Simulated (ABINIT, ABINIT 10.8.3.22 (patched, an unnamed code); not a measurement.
**A GW run on Ca2Sn (Fm-3m) in ABINIT, with inputs changed**

A base run on Ca2Sn (Fm-3m), then changed inputs.

Main program and level: ABINIT 10.8.3.22 (patched build); PBEsol and many-body steps on it, plane waves.

Most raw output is cut from this account.

### Step 1. The structure

It takes space group Fm-3m (No. 225, cubic). The conventional cell has a = 7.561 Å, b = 7.561 Å, c = 7.561 Å, α = 90.00°, β = 90.00°, γ = 90.00°. Nearest to Ca lie 4 Sn at 3.27 Å. Nearest to Sn lie 8 Ca at 3.27 Å. Farther neighbours are not listed.

The cell and positions are those that the Materials Project relaxed with its own functionals (PBE, PBE+U or r2SCAN), kept fixed.

### Step 2. Screening, 2×2×2 mesh, 88 bands, screening to 114.3 eV

This step: ABINIT 10.8.3.22 (patched build); RPA screening on PBEsol, plane waves, norm-conserving pseudopotentials.

The RPA dielectric matrix is built and inverted for each q.

The input, run.abi:

```
acell 3*1.0 Angstrom
rprim 
  0.000000000000 3.780530860000 3.780530860000
  3.780530860000 0.000000000000 3.780530860000
  3.780530860000 3.780530860000 0.000000000000
ntypat 2
znucl 20 50
natom 3
typat 1 1 2
xred 
  0.750000000000 0.750000000000 0.750000000000
  0.250000000000 0.250000000000 0.250000000000
  0.000000000000 0.000000000000 0.000000000000
pp_dirpath "pseudos"
pseudos "Ca.upf, Sn.upf"
ecut 32
ngkpt 2 2 2
nshiftk 1
shiftk 0 0 0
kptopt 1
chksymbreak 0
istwfk *1
occopt 1
irdwfk 1
optdriver 3
nband 88
ecuteps 4.2
inclvkb 2
awtr 1
symchi 1
indata_prefix "in"
outdata_prefix "out"
tmpdata_prefix "tmp"
```

Started as:

```console
> abinit run.abi > log
```

It took 23 s on 1 MPI rank of Arm Neoverse V1, shared host; peak memory 0.32 GiB.

Numbers from this step:

* ε∞ with local fields, on this mesh, along the program's q direction: 46.34
* the same without local fields: 59.83
* plasma frequency: 20.83 eV
* plane waves in the screening matrix: 307

Local fields lower ε∞ by 23 %. On a Γ-centred mesh this coarse the value itself is usually too large, while a short band sum pulls it down.

### Step 3. Base

The self-energy is evaluated for the states that the input lists, and the levels follow from it, in one-shot runs by the linearised quasiparticle equation.

This step: G0W0 on PBEsol, plane waves, norm-conserving pseudopotentials.

Edit run.abi of step 2 so:

```diff
@@ -24,8 +24,19 @@
 irdwfk 1
-optdriver 3
+optdriver 4
 nband 88
+gwcalctyp 0
+ecutsigx 32
+symsigma 1
+nkptgw 3
+kptgw 
+  0.5000000000 0.0000000000 0.0000000000
+  0.5000000000 0.5000000000 0.0000000000
+  0.0000000000 0.0000000000 0.0000000000
+bdgw 
+  16 19
+  16 19
+  15 20
 ecuteps 4.2
-inclvkb 2
-awtr 1
-symchi 1
+irdscr 1
+ppmodel 1
 indata_prefix "in"
```

Started as:

```console
> abinit run.abi > log
```

Run time: 26 s. Hardware: 1 MPI rank; peak memory 0.34 GiB.

Numbers from this step:

- G0W0 gap on the points computed: 1.145 eV
- starting gap on the mesh: 0.6313 eV
- k of the valence top: 0.5, 0, 0
- k of the conduction bottom: 0.5, 0.5, 0
- Z at the valence top: 0.772
- Z at the conduction bottom: 0.781
- least direct G0W0 gap on the computed points: 1.425 eV

The gap on the mesh goes from 0.63 eV to 1.15 eV, a correction of +0.51 eV.

### Step 4. Fewer bands in the self-energy

Edit run.abi of step 3 so:

```diff
@@ -25,3 +25,3 @@
 optdriver 4
-nband 88
+nband 37
 gwcalctyp 0
```

Started as:

```console
> abinit run.abi > log
```

Wall time 14 s (1 MPI rank); peak memory 0.31 GiB.

Numbers from this step:

| Item | Value |
| --- | --- |
| G0W0 gap on the points computed | 0.9340 eV |
| starting gap on the mesh | 0.6313 eV |
| k of the valence top | 0.5, 0, 0 |
| k of the conduction bottom | 0.5, 0.5, 0 |
| Z at the valence top | 0.784 |
| Z at the conduction bottom | 0.79 |
| least direct G0W0 gap on the computed points | 1.212 eV |

### Step 5. Point off the mesh

Edit run.abi of step 4 so:

```diff
@@ -25,3 +25,3 @@
 optdriver 4
-nband 37
+nband 88
 gwcalctyp 0
@@ -29,11 +29,7 @@
 symsigma 1
-nkptgw 3
+nkptgw 1
 kptgw 
-  0.5000000000 0.0000000000 0.0000000000
-  0.5000000000 0.5000000000 0.0000000000
-  0.0000000000 0.0000000000 0.0000000000
+  0.137 0.291 0
 bdgw 
-  16 19
-  16 19
-  15 20
+  17 18
 ecuteps 4.2
```

Started as:

```console
> abinit run.abi > log
```

It took 1.8 s on 1 MPI rank; peak memory 0.05 GiB.

The run stopped with an error after 1.8 s.

The program's words: k-point [ 1.3700E-01,  2.9100E-01,  0.0000E+00]  not in the list of k points treated in the preparatory SCF run. Change kptgw, or shiftk of previous run.

The fault put into this input: point off the mesh.

### Step 6. Side by side

Times are wall times on 1 MPI rank of Arm Neoverse V1, shared host, good to a factor of about two. A run's time includes the screening step that it read.

```csv
run,mesh,bands,screening cutoff (eV),DFT gap (eV),gap on the mesh (eV),direct (eV),ε∞ used,time
base,2×2×2,88,114.3,0.631,1.145,1.425,46.34,49 s
fewer bands in the self-energy,2×2×2,37,114.3,0.631,0.934,1.212,46.34,37 s
```

### Step 7. What came out

- base: 1.145 eV
- fewer bands in the self-energy: 0.934 eV
- known limits: not at the basis limit; exchange with frozen shells missing; mesh may overstate the screening; no spin-orbit coupling; coarse k mesh

Fewer bands in the self-energy: −0.211 eV against base (keys changed: nband). Bands and cutoff are finite, so the gap is not at the basis limit. The miss can reach some tenths of an eV and take either sign; the mesh is an error of its own. The 2×2×2 mesh is coarse for this cell, which bears on the long-range parts of exchange and screening. The norm-conserving file of at least one element keeps a d shell over frozen s and p shells of the same row. Exchange with those shells is missing from the self-energy, an error of 0.3 to 0.9 eV in cases checked, whose sign depends on which edge lies on those atoms. For the PBEsol start: The RPA ε∞ on this mesh reaches over 25; with a narrow direct gap a coarse mesh can overstate it, and the correction is then too small. The many-body steps are scalar-relativistic: spin-orbit coupling is not in them.

[Paths, hosts, dates, memory and timing lines, banners, echoed tables and standing remarks are left out of the program output.]

[Logs are printed without paths, hosts, clocks, repeated set-up lines and the standing remarks that a program may print on its own settings, such as how far it seeks lower states.]

[Runs of the session that timed out or met a known fault of the program may be left out.]

[Hosts, paths, dates, database ids (printed as entryN), source tags and the programs' standing remarks are cut or masked in the printed files.]

[G0W0 gaps are taken among the corrected bands and points alone; a level outside them can change the order at an edge.]

[Where the unnamed code stands beside ABINIT at settings called matched, ABINIT's density can come from a denser mesh and the files from another edition; pairs whose starting gaps differed by over 0.03 eV were left out, so agreement reads better than it is.]
